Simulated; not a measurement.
# ZrTiO4 (P2_12_12): the dielectric response by several routes, part 2 of 2

Wanted: ε∞ of ZrTiO4 (P2_12_12) from perturbation theory, a sum over states and the RPA step of G0W0, with cost.

Linear response on LDA, plane waves, PAW. Known limits of the many-body steps: not at the basis limit; no spin-orbit coupling.

So far. Step 2 (Response to a homogeneous field): One over ε∞ averages 0.16, under the quarter of exact exchange in PBE0, which by this rule of thumb may open the gap too far. Step 3 (Independent-particle spectrum): The sum gives ε∞ = 6.88, 6.71 and 6.15 without local fields.

## (3) Independent-particle spectrum (continued)

Level of this step: independent-particle optics on LDA, plane waves, PAW; PAW set soft_1.

Independent particles, no local fields, Gaussian width 0.2 eV. Loss function against photon energy; read off at these points:

```csv
photon energy (eV),xx,yy,zz
2.00,0,0,0
2.50,0.00126,1.6e-4,5.6e-5
3.00,0.0259,0.0111,0.00660
3.50,0.0472,0.0357,0.0219
4.00,0.0706,0.0579,0.0561
4.50,0.113,0.0971,0.109
5.00,0.101,0.103,0.109
5.50,0.108,0.103,0.107
6.00,0.136,0.0961,0.104
6.50,0.148,0.117,0.142
7.00,0.178,0.131,0.170
7.50,0.202,0.162,0.190
8.00,0.242,0.213,0.223
8.50,0.282,0.281,0.240
9.00,0.305,0.252,0.243
9.50,0.237,0.206,0.242
10.00,0.251,0.205,0.262
10.50,0.318,0.232,0.255
11.00,0.370,0.290,0.298
11.50,0.436,0.416,0.467
12.00,0.493,0.556,0.554
12.50,0.629,0.613,0.596
13.00,0.599,0.833,0.612
13.50,0.739,0.855,0.772
13.60,0.794,0.878,0.848
13.70,0.817,0.871,0.916
13.80,0.801,0.824,0.945
14.00,0.758,0.702,0.894
14.50,0.706,0.652,0.752
15.00,0.585,0.567,0.585
15.50,0.551,0.500,0.494
16.00,0.580,0.614,0.495
16.50,0.492,0.636,0.481
17.00,0.428,0.552,0.457
17.50,0.487,0.526,0.528
18.00,0.497,0.554,0.496
18.50,0.461,0.506,0.454
19.00,0.536,0.581,0.413
19.50,0.616,0.636,0.472
19.90,0.669,0.575,0.494
20.00,0.659,0.582,0.504
20.50,0.530,0.639,0.584
21.00,0.524,0.655,0.588
21.50,0.714,0.729,0.755
22.00,0.748,0.769,0.842
22.50,0.861,0.898,0.882
23.00,1.05,0.962,0.917
23.40,1.16,1.09,0.992
23.50,1.16,1.14,1.01
23.60,1.13,1.18,1.01
23.70,1.08,1.19,0.993
24.00,1.03,1.12,0.918
24.50,0.918,1.04,0.927
25.00,1.06,1.06,0.892
```

Independent particles, no local fields, Gaussian width 0.2 eV. Table of ε₁ by photon energy:

```csv
photon energy (eV),xx,yy,zz
0,6.82,6.66,6.09
1,7.07,6.86,6.26
2,8.11,7.66,6.90
3,11.7,11.1,9.20
4,7.03,8.64,8.88
5,4.77,4.75,4.57
6,2.29,4.94,4.38
7,0.735,1.65,1.33
8,-0.0326,-0.315,0.817
9,0.751,1.13,0.942
10,0.302,0.0486,0.571
11,-0.399,-1.41,-0.891
12,-0.0464,-0.451,0.144
13,0.197,-0.0387,0.0837
14,0.420,0.585,0.360
15,0.810,0.820,0.847
16,0.791,0.561,0.993
17,1.14,0.836,1.02
18,0.924,0.804,0.982
19,0.621,0.580,1.17
20,0.612,0.624,0.648
21,0.633,0.445,0.437
22,0.279,0.299,0.250
23,0.177,0.262,0.349
24,0.432,0.371,0.489
25,0.400,0.453,0.534
```

## (4) RPA screening from the G0W0 run

G0W0 replaces the xc potential by the self-energy, built once from these orbitals. Only a window of levels is corrected, while the sums run over the empty bands that the input names. This step takes PAW set soft_1 files.

This step: G0W0 on LDA, plane waves, PAW; PAW set soft_1.

File input.yaml:

```yaml
crystal:
  lattice:
    - [4.74274337, 0.0, 0.0]
    - [0.0, 5.10380047, 0.0]
    - [0.0, 0.0, 5.65073233]
  atoms:
    - { symbol: Zr, position: [0.0, 0.5, 0.42203222] }
    - { symbol: Zr, position: [0.5, 0.0, 0.57796778] }
    - { symbol: Ti, position: [0.0, 0.0, 0.07107427] }
    - { symbol: Ti, position: [0.5, 0.5, 0.92892573] }
    - { symbol: O, position: [0.73671485, 0.17688986, 0.87517424] }
    - { symbol: O, position: [0.76328515, 0.67688986, 0.12482576] }
    - { symbol: O, position: [0.23671485, 0.32311014, 0.12482576] }
    - { symbol: O, position: [0.26328515, 0.82311014, 0.87517424] }
    - { symbol: O, position: [0.28320287, 0.33981253, 0.64871139] }
    - { symbol: O, position: [0.21679713, 0.83981253, 0.35128861] }
    - { symbol: O, position: [0.78320287, 0.16018747, 0.35128861] }
    - { symbol: O, position: [0.71679713, 0.66018747, 0.64871139] }
kpoints:
  mp_grid: { grid: [4, 4, 4] }
hamiltonian:
  xc: lda
  pseudopotentials: { kind: paw, paw: { folder: soft_1 }, xc_functional: pbe }
scf:
  occupations: { method: fixed }
gw:
  n_empty_bands: 750
  ecut_chi: 180.0
  qp_bands: [v4, c4]
  qp_kpoints: band_edges
  screening: { model: contour_deformation }
```

On the command line:

```bash
dft run input.yaml --threads 3 --pin off --max-ram 92160MiB --backend cuda --events-out ev --progress --plain --runs-dir out --devices 1 --max-vram 13GiB
```

Numbers of over 12 decimals in the logs are rounded to 6 here.

What it wrote:

```text
GPUs: using 1 of 1 available (devices: 1).
[...]
GPU FFT provider: cuFFT
GPU libraries: cuBLAS 13.8.2, cuFFT 12.4.0, cuSOLVER 12.3.4
Crystal: 12 atoms, lattice volume = 136.782 Å³
Basis set: ecut = 420 eV, 2673 PW (Γ)
Bands: 60, of which v1, the nominal top of the filled ones, is band 48 counted from 1 (47 counted from 0)
Symmetry: 4 space group operations
[...]
k-points: 27 of 64 (time reversal used)
[...]
0    52     12.1844   -14.4622    -7.4103   -23.2302  0.6946    13.6004    13.5421  root
[...]
26    49     11.7871   -13.7504    -7.4004   -22.5321  0.7062    13.2220    13.1684  root
    26    50     11.7871   -13.7504    -7.4004   -22.5321  0.7062    13.2220    13.1684  root
    26    51     11.8280   -13.7145    -7.1360   -22.2189  0.7124    13.2448    13.1964  root
    26    52     11.8280   -13.7145    -7.1360   -22.2189  0.7124    13.2448    13.1964  root
[key lines of the parts left out:]
SCF converged after 10 iterations
Free energy (F): -17516.904554 eV
Fermi energy:    8.625369 eV
```

It took 2.8 min on 1 × NVIDIA H100 80GB HBM3 (shared by 6 runs) with 3 threads of AMD EPYC 7R13 (Zen 3), shared host; peak memory 4.5 GiB; 4.5 min of CPU time.

This step gave:

- bands summed: 798
- RPA ε∞ on this mesh (eigenvalues): 5.678, 6.317, 6.453
- plane waves in the screening matrix: 761
- G0W0 gap on the mesh: 4.426 eV
- k of the valence top: 0, 0, 0
- k of the conduction bottom: 0, 0, 0
- starting gap on the mesh: 2.674 eV
- least direct G0W0 gap on the computed points: 4.426 eV

The gap on the mesh goes from 2.67 eV to 4.43 eV, a correction of +1.75 eV. Between the two edge states, bare exchange in place of the xc potential would open the gap by 13.44 eV, and correlation takes back 11.69 eV.

Mean over the mesh in bins of 0.25 1/Å. Table of static inverse dielectric function, diagonal by length of q+G:

```csv
length of q+G (Å⁻¹),"static inverse dielectric function, diagonal"
0.31,0.181
0.49,0.211
0.74,0.262
1.00,0.328
1.25,0.395
1.50,0.462
1.75,0.526
2.00,0.586
2.26,0.642
2.51,0.689
2.76,0.730
3.01,0.765
3.25,0.794
3.50,0.818
3.75,0.839
4.01,0.858
4.25,0.874
4.50,0.889
4.75,0.902
5.00,0.914
5.25,0.925
5.50,0.935
5.75,0.944
6.00,0.952
6.25,0.959
6.50,0.965
6.75,0.971
```

## (5) The values together

Times are wall times on 1 × NVIDIA H100 80GB HBM3 (shared by 6 runs) with 3 threads of AMD EPYC 7R13 (Zen 3), shared host, good to a factor of about two.

```csv
method,mesh,"ε∞, low",middle,high,mean,time
perturbation theory (local fields and xc kernel),4×4×4 (response on 64 points),5.83,6.49,6.62,6.32,73 s
sum over states (no local fields),6×4×4,6.15,6.71,6.88,6.58,89 s
"RPA with local fields, on the GW mesh",4×4×4,5.68,6.32,6.45,6.15,2.8 min
```

## (6) What came out

| Quantity | Value |
| --- | --- |
| perturbation theory (local fields and xc kernel) | 5.83, 6.49, 6.62 |
| sum over states (no local fields) | 6.15, 6.71, 6.88 |
| RPA with local fields, on the GW mesh | 5.68, 6.32, 6.45 |

In words: Mean Born effective charge: Zr1 5.81, Ti3 6.14, O5 -3.02, O9 -2.95 e. Distinct peaks of the ε₂ (xx) stand at 4.2 and 5.7 eV; the one at 4.2 eV is strongest. Distinct peaks of the loss function (xx) stand at 13.7, 19.9 and 23.4 eV; the one at 23.4 eV is strongest. The sum without local fields gives 6.58 in the mean against 6.32 by perturbation theory; local fields lower ε∞ and the xc kernel gives part of it back, though the sum also carries the error of its own mesh. The RPA values on the 4×4×4 mesh average 0.97 times those of perturbation theory (means 6.15 and 6.32). Without the xc kernel RPA should lie a little lower, and the mean does, by little. LDA usually puts the gap too low, which tends to raise ε∞. Ions are clamped, so the lattice part of the static constant is not in these numbers.

[Paths, hosts, dates, memory and timing lines, banners, echoed tables and standing remarks are left out of the program output.]

[Logs are printed without paths, hosts, clocks, repeated set-up lines and the standing remarks that a program may print on its own settings, such as how far it seeks lower states.]

[Runs of the session that timed out or met a known fault of the program may be left out.]

[Cells called generated may have been cut or substituted from an entry of the Crystallography Open Database or the Materials Project.]

[Hosts, paths, dates, database ids (printed as entryN), source tags and the programs' standing remarks are cut or masked in the printed files.]
